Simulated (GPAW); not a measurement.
An input for GPAW 26.7.0 (NiO2 (P-3m1)):

```python
import json
import numpy as np
from gpaw.mpi import world
from gpaw.response.g0w0 import G0W0

gw = G0W0('full.gpw',
    filename='gw',
    kpts=[0, 6, 12],
    bands=(12, 16),
    ecut=48,
    nbands=23,
    integrate_gamma='WS',
    ppa=True)
gw.calculate()
res = {mode: {k: v for k, v in r.items() if k != 'sigma_eskwn'}
       for mode, r in gw.all_results.items()}

if world.rank == 0:
    with open('result.json', 'w') as f:
        json.dump(res, f, default=lambda x: x.tolist())
```

```sh
mpirun -n 4 gpaw python run.py
```

The stored states that it reads are on a 6×6×4 mesh. It takes space group P-3m1 (No. 164, trigonal). Conventional cell: a = 2.799 Å, b = 2.799 Å, c = 4.618 Å, α = 90.00°, β = 90.00°, γ = 120.00°. Nearest to Ni lie 6 O at 1.88 Å. Nearest to O lie 3 Ni at 1.88 Å. Farther neighbours and most contacts between anions are not listed.

Estimate wall time and host memory on 4 MPI ranks of Intel Xeon Platinum 8375C at 2.90GHz (Ice Lake), shared host.

It took 19 s; on shared hardware allow 9.4 s to 38 s. Peak host memory was 1.4 GiB.

The screening grows as filled bands × empty bands × pairs of k points, times the square of the screening basis for the matrix.

[Paths, hosts, dates, memory and timing lines, banners, echoed tables and standing remarks are left out of the program output.]

[Logs are printed without paths, hosts, clocks, repeated set-up lines and the standing remarks that a program may print on its own settings, such as how far it seeks lower states.]

[Runs of the session that timed out or met a known fault of the program may be left out.]

[Hosts, paths, dates, database ids (printed as entryN), source tags and the programs' standing remarks are cut or masked in the printed files.]
